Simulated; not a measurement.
# Al2O3 (R-3c):V_Al, thermodynamic levels from a 80-atom cell

Charge states of V_Al in Al2O3 (R-3c), set against the band edges. Model: a cell of 80 host atoms with 1 Al taken out.

Method: place-levels on PBEsol runs: charge-transition levels and formation energies with image-charge correction and potential alignment at the atomic sites; PAW set soft_1.

The experiments to compare with:

“Multi-petahertz electron interference in Cr:Al2O3 solid-state material” (2018, pmc:5906618) quotes from earlier work for Al2O3, alpha (corundum) (high-purity reference sample): band gap (optical band gap of host from absorption) 8.7 eV [literature value quoted for a high-purity sample; optical absorption edge, temperature …].

Most raw output is cut from this account.

## Step 1: The starting structure

The cell holds 79 atoms: 31 Al and 48 O. Its edges and angles: a = 10.278 Å, b = 10.278 Å, c = 10.278 Å, α = 55.3°, β = 55.3°, γ = 55.3°. It derives from Al2O3 (space group R-3c). Nearest the centre at fractional (0.426, 0.426, 0.426): O19 at 1.86 Å, O48 at 1.86 Å, O25 at 1.86 Å, O46 at 1.97 Å, O17 at 1.97 Å, O24 at 1.97 Å, Al1 at 2.66 Å, Al62 at 2.80 Å.

As a file:

The host's dielectric constants go in as inputs: (3.29, 3.29, 3.26) for the electrons alone, (9.66, 9.66, 11.75) with the ions, from a response run on this crystal (DFPT, PBEsol) at that run's own cell.

The cell's shortest repeat is 9.5 Å.

## Step 2: Charge states

Levels follow from differences of total energies between charge states, each relaxed by itself.

Each atom starts 0.05 Å or so off its site in a random direction: a symmetric start keeps its symmetry, and would miss off-centre moves and Jahn–Teller distortions. Forces are taken at one point at (¼, ¼, ¼). The cell holds 3 electrons more than the neutral one, with a uniform background that keeps it neutral on the whole.

The sampling was tested on the host first: at the k-points planned (1x1x1 shifted 0.25 0.25 0.25) its energy lies 0.004 eV an atom from the dense-mesh value, under the bound of 0.02 eV set for this test; that bounds the host's error, not the defect's.

One state's input; the others differ in charge, spin, start and seed, and in occupations where the table says so.

The input, qm3.relax/input.yaml:

```yaml
crystal:
  lattice:
    - [2.38665266, 1.37793456, 4.33762254]
    - [-2.38665266, 1.37793456, 4.33762254]
    - [0.0, -2.75586912, 4.33762254]
  atoms:
    - { symbol: Al, position: [0.6479532, 0.6479532, 0.6479532] }
    - { symbol: Al, position: [0.8520468, 0.8520468, 0.8520468] }
    - { symbol: Al, position: [0.1479532, 0.1479532, 0.1479532] }
    - { symbol: Al, position: [0.3520468, 0.3520468, 0.3520468] }
    - { symbol: O, position: [0.44416831, 0.05583169, 0.75] }
    - { symbol: O, position: [0.94416831, 0.25, 0.55583169] }
    - { symbol: O, position: [0.05583169, 0.75, 0.44416831] }
    - { symbol: O, position: [0.75, 0.44416831, 0.05583169] }
    - { symbol: O, position: [0.25, 0.55583169, 0.94416831] }
    - { symbol: O, position: [0.55583169, 0.94416831, 0.25] }
  supercell: [2, 2, 2]
  defects: [{ vacancy: 1 }]
total_charge: -3
basis:
  ecutwfc: 420
  xc_grid: 2
hamiltonian:
  xc: pbesol
  pseudopotentials: { kind: paw, paw: { folder: soft_1 }, xc_functional: pbe }
kpoints:
  mp_grid: { grid: [1, 1, 1], shift: [0.25, 0.25, 0.25] }
scf:
  occupations: { method: fixed }
  max_iter: 100
output:
  forces: true
  charged_corrections: { epsilon: [3.29, 3.29, 3.26], static_epsilon: [9.66, 9.66, 11.75] }
relax:
  f_tol: 0.02
  max_steps: 80
  random_displacement: { amplitude: 0.05, seed: 9086 }
checkpoint:
  write: "../qm3.relax.run"
  compress: false
  write_wavefunctions: true
  write_every: 100000
```

Run with:

```
> dft run input.yaml --threads 4 --pin off --max-ram 7536MiB --backend cpu --events-out ev --progress --plain --runs-dir out
```

The relaxed structure is kept and the sampling changed to a 2×2×2 shifted mesh.

The run of this state that the levels use, under PBEsol:

The input, qm3.point/input.yaml:

```yaml
crystal:
  checkpoint: "../qm3.relax.run"
  host: checkpoint
total_charge: -3
basis:
  ecutwfc: 420
  xc_grid: 2
hamiltonian:
  xc: pbesol
  pseudopotentials: { kind: paw, paw: { folder: soft_1 }, xc_functional: pbe }
kpoints:
  mp_grid: { grid: [2, 2, 2], shift: [0.5, 0.5, 0.5] }
scf:
  occupations: { method: fermi_dirac, width: 0.01 }
  max_iter: 100
output:
  forces: true
  eigenvalues: true
  charged_corrections:
    epsilon: [3.29, 3.29, 3.26]
    static_epsilon: [9.66, 9.66, 11.75]
    defect_position: [0.426023, 0.426023, 0.426023]
  eigenstates: { localisation: true }
  populations: true
  band_densities: [{ bands: [v1, v1] }, { bands: [c1, c1] }]
  write_density: true
  write_potential: true
  volumetric_format: npy
  elf: true
checkpoint:
  read: "../qm3.relax.run"
  write: "../qm3.point.run"
  compress: false
  write_wavefunctions: false
  write_every: 100000
```

Relaxations under PBEsol at one point at (¼, ¼, ¼); times on 4 threads of Intel Xeon Platinum 8259CL at 2.50GHz (Skylake/Cascade Lake), shared host:

| charge | moment (μB) | occupations | outcome | steps | largest displacement against the far atoms (Å) | time |
| --- | --- | --- | --- | --- | --- | --- |
| −3 | 0 | fixed | converged | 5 | 0.21 | 42 s |
| −2 | 1 | fixed | converged | 6 | 0.20 | 2.4 min |
| −1 | 0 | fixed | converged | 7 | 0.16 | 74 s |
| −1 | 2 | fixed | converged | 8 | 0.17 | 2.4 min |
| 0 | 1 | fixed | converged | 9 | 0.20 | 3.7 min |
| 0 | 3 | fixed | converged | 7 | 0.17 | 2.6 min |
| +1 | 0 | fixed | not converged | - | - | 44 s |
| +1 | 0 | fermi-dirac | converged | 6 | 0.18 | 73 s |
| +1 | 2 | fixed | converged | 10 | 0.21 | 4.2 min |

Single points under PBEsol at a 2×2×2 shifted mesh; times on 4 threads of Intel Xeon Platinum 8259CL at 2.50GHz (Skylake/Cascade Lake), shared host:

| charge | moment (μB) | occupations | outcome | time |
| --- | --- | --- | --- | --- |
| −3 | 0 | fermi-dirac | converged | 67 s |
| −2 | 1 | fermi-dirac | converged | 2.6 min |
| −1 | 0 | fermi-dirac | converged | 59 s |
| −1 | 2 | fermi-dirac | converged | 2.7 min |
| 0 | 1 | fermi-dirac | converged | 2.2 min |
| 0 | 3 | fermi-dirac | converged | 3.1 min |
| +1 | 0 | fermi-dirac | converged | 64 s |
| +1 | 2 | fermi-dirac | converged | 3.2 min |

Distances (Å) from the ideal centre to the nearest atoms after relaxation with PBEsol:

| charge | moment (μB) | 1. | 2. | 3. | 4. | 5. | 6. |
| --- | --- | --- | --- | --- | --- | --- | --- |
| −3 | 0 | O 2.00 | O 2.00 | O 2.01 | O 2.12 | O 2.12 | O 2.12 |
| −2 | 1 | O 2.01 | O 2.01 | O 2.01 | O 2.11 | O 2.11 | O 2.11 |
| −1 | 0 | O 2.02 | O 2.02 | O 2.02 | O 2.12 | O 2.12 | O 2.12 |
| −1 | 2 | O 2.02 | O 2.02 | O 2.03 | O 2.11 | O 2.11 | O 2.12 |
| 0 | 1 | O 2.03 | O 2.03 | O 2.05 | O 2.09 | O 2.10 | O 2.13 |
| 0 | 3 | O 2.02 | O 2.02 | O 2.03 | O 2.12 | O 2.12 | O 2.13 |
| +1 | 0 | O 2.03 | O 2.03 | O 2.04 | O 2.11 | O 2.12 | O 2.12 |
| +1 | 2 | O 2.01 | O 2.01 | O 2.03 | O 2.10 | O 2.14 | O 2.17 |

## Step 3: Levels against the band edges, PBEsol

A charged cell interacts with its images and the background, and its potential has another zero than the host's. place-levels removes the first by a point-charge model, screened by the static dielectric constant since the ions have relaxed around the charge, and the second by comparing potentials at atoms far from the defect.

The host is a run of the defect-free crystal in the same cutoffs, grids and k-points, so that basis and sampling errors cancel in part in the differences. The host is run in a cell of 10 atoms on a matching mesh. Its band edges are searched through the zone by a band path, so the gap is smaller than, or equal to, that on the mesh. Chemical potentials are energies per atom of Al (fcc), run with the same functional and cutoff.

The input, levels.point.yaml:

```yaml
host:
  run: host.point.run
states: [qm3.point.run, qm2_M1.point.run, qm1.point.run, qm1_M2.point.run, q0_M1.point.run, q0_M3.point.run, qp1.point.run, qp1_M2.point.run]
geometry_from:
  qm3.point.run: qm3.relax.run
  qm2_M1.point.run: qm2_M1.relax.run
  qm1.point.run: qm1.relax.run
  qm1_M2.point.run: qm1_M2.relax.run
  q0_M1.point.run: q0_M1.relax.run
  q0_M3.point.run: q0_M3.relax.run
  qp1.point.run: qp1.relax_smeared.run
  qp1_M2.point.run: qp1_M2.relax.run
  host.point.run: host.relax.run
chemical_potentials:
  Al:
    energy: -524.554572
    dataset: <sha256 of the dataset>
epsilon: [3.29, 3.29, 3.26]
static_epsilon: [9.66, 9.66, 11.75]
vertical:
  - { from: qm3.point.run, to: qm3.point_neutral.run }
  - { from: qm1.point.run, to: qm1.point_neutral.run }
  - { from: qm1_M2.point.run, to: qm1_M2.point_neutral.run }
  - { from: qp1.point.run, to: qp1.point_neutral.run }
  - { from: qp1_M2.point.run, to: qp1_M2.point_neutral.run }
```

Run with:

```
> dft place-levels levels.point.yaml -- --threads 4 --pin off --max-ram 7536MiB
```

Elapsed: 1.6 s, on 4 threads of Intel Xeon Platinum 8259CL at 2.50GHz (Skylake/Cascade Lake), shared host.

Under PBEsol the gap is 6.04 eV, (+1/0) 0.00 (with band filling), (0/−1) 0.57, (−1/−2) 1.16, (−2/−3) 1.80 eV.

Levels between the charges placed, in eV above the valence top:

|  | gap (eV) | (+1/0) | (0/−1) | (−1/−2) | (−2/−3) |
| --- | --- | --- | --- | --- | --- |
| PBEsol | 6.04 | 0.00 | 0.57 | 1.16 | 1.80 |

Corrections by state:

| charge | moment (μB) | image terms and alignment (eV) | band filling (eV) | ε used | over the lowest of its charge, as the program ranks them, band filling apart (eV) |
| --- | --- | --- | --- | --- | --- |
| +1 | 2.0 | -0.172 | -0.033 | principal values (9.66, 9.66, 11.75) | 0.000 |
| 0 | 3.0 | 0.000 | - | - | 0.000 |
| −1 | 2.0 | 0.555 | - | principal values (9.66, 9.66, 11.75) | 0.000 |
| −2 | 1.0 | 1.505 | - | principal values (9.66, 9.66, 11.75) | 0.000 |
| −3 | 0.0 | 2.864 | - | principal values (9.66, 9.66, 11.75) | 0.000 |
| +1 | 0.0 | -0.206 | - | principal values (9.66, 9.66, 11.75) | 0.332 |
| 0 | 1.0 | 0.000 | - | - | 0.059 |
| −1 | 0.0 | 0.560 | - | principal values (9.66, 9.66, 11.75) | 0.196 |

The charged structures listed were also run neutral, and place-levels reads from each pair, by the potential or the spins, how wide the charge is by which they differ; that can be the carrier of either run.

| charge | rms radius (Å) | spread where it is widest against the cell (Å) | wide from (Å) | reading |
| --- | --- | --- | --- | --- |
| +1 | 3.8 | 2.37 | 1.36 | wide |
| −1 | 2.8 | 1.62 | 1.36 | wide |
| −3 | 3.9 | 2.32 | 1.36 | wide |

The neutral runs of these pairs need not share the spin of the lowest neutral state, and very wide values only mean spread over the cell.

From the program's caveats on the states, each cut to its opening words:

- charge +1 (2 μB): it parts from the run at its places by a charge that spreads by about 2.4 Å along one vector (1.4 Å or more is wide), by its potential at epsilon [3.29, 3.29, [...]
- charge +1 (2 μB): a band-filling correction moves a carrier to the host's band edge, which changes its energy by -0.033 eV
- charge +1 (2 μB): its displacements don't fall off away from the defect: farther atoms stand 0.016 Å off the host's places
- charge +1 (2 μB): its moments are held at its close (magnetization.spin_locking), by a field of 0.050 eV a Bohr magneton, and its energy and levels are of the state that this [...]
- charge 0 (3 μB): its displacements don't fall off away from the defect: farther atoms stand 0.014 Å off the host's places
- charge −1 (2 μB): it parts from the run at its places by a charge that spreads by about 1.6 Å along one vector (1.4 Å or more is wide), by the spins about the atoms, where the [...]
- charge −2 (1 μB): how wide its charge is, is not read beside other atoms or cores, and a band state would take no correction
- charge −3: it parts from the run at its places by a charge that spreads by about 2.3 Å along one vector (1.4 Å or more is wide), by its potential at epsilon [3.29, 3.29, [...]
- charge +1: it parts from the run at its places by a charge that spreads by about 3.6 Å along one vector (1.4 Å or more is wide), by its potential at epsilon [3.29, 3.29, [...]
- charge +1: its displacements don't fall off away from the defect: farther atoms stand 0.017 Å off the host's places
- charge −1: it parts from the run at its places by a charge that spreads by about 2.2 Å along one vector (1.4 Å or more is wide), by its potential at epsilon [3.29, 3.29, [...]

The host's formation energy from the elements is -3.093 eV per atom; it sets how far the chemical potentials can move.

Limit set by the element alone; other compounds of these elements are not counted. Chemical potentials from the elements' reference states: Al 0.00 eV, O -5.15 eV. Formation energy by charge state (Al-rich; gap 6.04 eV):

| charge | at valence top (eV) | at conduction bottom (eV) | correction included (eV) |
| --- | --- | --- | --- |
| +1 | 12.38 | 18.42 | -0.21 |
| 0 | 12.38 | 12.38 | 0.00 |
| −1 | 12.95 | 6.91 | 0.55 |
| −2 | 14.12 | 2.04 | 1.50 |
| −3 | 15.91 | -2.20 | 2.86 |

```csv
Fermi level (eV),lowest formation energy (eV)
0.00,12.38
0.55,12.38
1.10,11.86
1.65,10.83
2.19,9.33
2.74,7.68
3.30,6.02
3.84,4.38
4.39,2.73
4.94,1.09
5.49,-0.56
6.04,-2.20
```

Limit set by the element alone; other compounds of these elements are not counted. Chemical potentials from the elements' reference states: O 0.00 eV, Al -7.73 eV. Formation energy by charge state (O-rich; gap 6.04 eV):

| charge | at valence top (eV) | at conduction bottom (eV) | correction included (eV) |
| --- | --- | --- | --- |
| +1 | 4.65 | 10.69 | -0.21 |
| 0 | 4.65 | 4.65 | 0.00 |
| −1 | 5.22 | -0.82 | 0.55 |
| −2 | 6.38 | -5.69 | 1.50 |
| −3 | 8.18 | -9.94 | 2.86 |

| Fermi level (eV) | lowest formation energy (eV) |
| --- | --- |
| 0.00 | 4.65 |
| 0.55 | 4.65 |
| 1.10 | 4.12 |
| 1.65 | 3.09 |
| 2.19 | 1.60 |
| 2.74 | -0.05 |
| 3.30 | -1.71 |
| 3.84 | -3.35 |
| 4.39 | -5.00 |
| 4.94 | -6.64 |
| 5.49 | -8.29 |
| 6.04 | -9.94 |

## Step 4: Placing the levels, r2SCAN

r2SCAN on the same structure is run to see how far the result rests on the functional, though not on the errors that semilocal functionals share; the sampling changes too, to one point at (¼, ¼, ¼), so differences hold both changes.

The input, qm3.r2scan/input.yaml:

```yaml
crystal:
  checkpoint: "../qm3.relax.run"
  host: checkpoint
total_charge: -3
basis:
  ecutwfc: 500
  xc_grid: 2
hamiltonian:
  xc: r2scan
  pseudopotentials: { kind: paw, paw: { folder: soft_1 } }
kpoints:
  mp_grid: { grid: [1, 1, 1], shift: [0.25, 0.25, 0.25] }
scf:
  occupations: { method: fermi_dirac, width: 0.01 }
  max_iter: 100
output:
  forces: true
  eigenvalues: true
  charged_corrections:
    epsilon: [3.29, 3.29, 3.26]
    static_epsilon: [9.66, 9.66, 11.75]
    defect_position: [0.426023, 0.426023, 0.426023]
checkpoint:
  write: "../qm3.r2scan.run"
  compress: false
  write_wavefunctions: false
  write_every: 100000
```

Elapsed: 31 s, on 4 threads; peak memory 1.8 GiB; 1.9 min of CPU time.

The input, levels.r2scan.yaml:

```yaml
host:
  run: host.r2scan.run
  levels_from: { run: edges.r2scan.run }
states: [qm3.r2scan.run, qm2_M1.r2scan.run, qm1.r2scan.run, qm1_M2.r2scan.run, q0_M1.r2scan.run, q0_M3.r2scan.run, qp1.r2scan.run, qp1_M2.r2scan.run]
geometry_from:
  qm3.r2scan.run: qm3.relax.run
  qm2_M1.r2scan.run: qm2_M1.relax.run
  qm1.r2scan.run: qm1.relax.run
  qm1_M2.r2scan.run: qm1_M2.relax.run
  q0_M1.r2scan.run: q0_M1.relax.run
  q0_M3.r2scan.run: q0_M3.relax.run
  qp1.r2scan.run: qp1.relax_smeared.run
  qp1_M2.r2scan.run: qp1_M2.relax.run
  host.r2scan.run: host.relax.run
chemical_potentials:
  Al:
    energy: -540.418346
    dataset: <sha256 of the dataset>
```

Run with:

```
> dft place-levels levels.r2scan.yaml -- --threads 4 --pin off --max-ram 7536MiB
```

It took 1 s on 4 threads.

Under r2SCAN the gap is 7.03 eV, (+1/0) 0.19, (0/−1) 0.73, (−1/−2) 1.42, (−2/−3) 1.91 eV; the stage before (PBEsol, at other k-points) gave a gap of 6.04 eV and levels within 0.26 eV of these.

## Step 5: What a wrong or other choice does

The levels are placed again with one choice changed, to see how much they rest on it.

levels.try1.yaml is levels.point.yaml with these lines changed:

```diff
-epsilon: [3.29, 3.29, 3.26]
-static_epsilon: [9.66, 9.66, 11.75]
+epsilon: 4.36
+static_epsilon: 13.71
```

Run with:

```
> dft place-levels levels.try1.yaml -- --threads 4 --pin off --max-ram 7536MiB
```

Run time: 1.6 s. Hardware: 4 threads of Intel Xeon Platinum 8259CL at 2.50GHz (Skylake/Cascade Lake), shared host.

The change: single dielectric constants in place of the tensors, a third over their means.

Levels in eV above the valence top; the changed ones are not the defect's:

|  | gap (eV) | (+1/0) | (0/−1) | (−1/−2) | (−2/−3) |
| --- | --- | --- | --- | --- | --- |
| changed | 6.04 | 0.01 | 0.53 | 1.05 | 1.60 |
| as set up | 6.04 | 0.00 | 0.57 | 1.16 | 1.80 |

The largest shift is 0.19 eV, band-filling terms included.

## Step 6: The ladder

Levels between neighbouring charges, in eV above each run's own valence top:

|  | gap (eV) | (+1/0) | (0/−1) | (−1/−2) | (−2/−3) | CPU time a state at this stage (restarts are quicker than cold starts) |
| --- | --- | --- | --- | --- | --- | --- |
| PBEsol, 2×2×2 shifted mesh | 6.04 | 0.00 | 0.57 | 1.16 | 1.80 | 7.6 min |
| r2SCAN on PBEsol structures, (¼, ¼, ¼) | 7.03 | 0.19 | 0.73 | 1.42 | 1.91 | 6.1 min |

## Step 7: Outcome

| Quantity | Value |
| --- | --- |
| gap of the host | 6.04 eV (PBEsol) |
| level (plus 1/0) | 0.00 eV above the valence top (-0.03 eV above the valence top without the band-filling term) |
| level (0/minus 1) | 0.57 eV above the valence top |
| level (minus 1/minus 2) | 1.16 eV above the valence top |
| level (minus 2/minus 3) | 1.80 eV above the valence top |
| lowest of the charges placed, just above the valence top (0.02 eV) | 0 |
| lowest of the charges placed, just below the conduction bottom (0.02 eV) | −3 |
| lowest formation energy at mid-gap of the charges run, Al-rich | 6.85 eV |
| lowest formation energy at mid-gap of the charges run, O-rich | -0.88 eV |

What this shows: Of the charges placed (−3, −2, −1, 0 and +1), the lowest changes at 0.57 eV (0/−1), 1.16 eV (−1/−2) and 1.80 eV (−2/−3) above the valence top, in a gap of 6.04 eV. Charges below −3 were not placed, so these runs say nothing of levels that involve them. States placed: +1 at 2 μB and 0 μB; 0 at 3 μB and 1 μB; −1 at 2 μB and 0 μB; −2 at 1 μB; −3 at 0 μB. Other spin states or structures, where not listed, weren't placed. The program finds carriers beyond a band edge of the host and adds a band-filling term at charge +1 (-0.03 eV); steps to such a charge show no bound level, and a defect level inside a band would be read the same way. Corrections reach 2.9 eV, so the cell is small for these charges and their levels are rough. Limits: PBEsol makes the gap too small and tends to spread out bound carriers; where a gas molecule sets a chemical potential or the host's formation energy, its binding is uncorrected; force components of up to 0.21 eV/Å remain in a run at the final settings.

Calculation against experiment:

```
                                                                                                 quantity  measured           PBEsol           r2SCAN
band gap (least gap of the host; the measured gap is an optical one, which needn't be the least gap) (eV)       8.7  6.04 (-2.66 eV)  7.03 (-1.67 eV)
```

Measured values from pmc:5906618 (2018).

How well it matches: For the band gap, of the levels listed nearest comes r2SCAN (-1.67 eV, a clear miss) and farthest PBEsol (-2.66 eV, a clear miss). Local and semilocal functionals usually give gaps below the measured ones. An optical gap can lie under the band gap by the exciton's binding. Zero-point and thermal motion shift the measured gap.

[Logs are printed without paths, hosts, clocks, repeated set-up lines and the standing remarks that a program may print on its own settings, such as how far it seeks lower states.]

[Hosts, paths, dates, database ids (printed as entryN), source tags and the programs' standing remarks are cut or masked in the printed files.]

[Where a table of states has a column of steps, it counts the stored structures, which are thinned; the runs took as many ionic steps or more.]

[A defect's name tells the site on which it was built; relaxed atoms can leave that site.]

[For some hosts the program warned that the k-mesh of the response run may be too coarse for force constants and the static dielectric constant; such warnings are not shown here.]
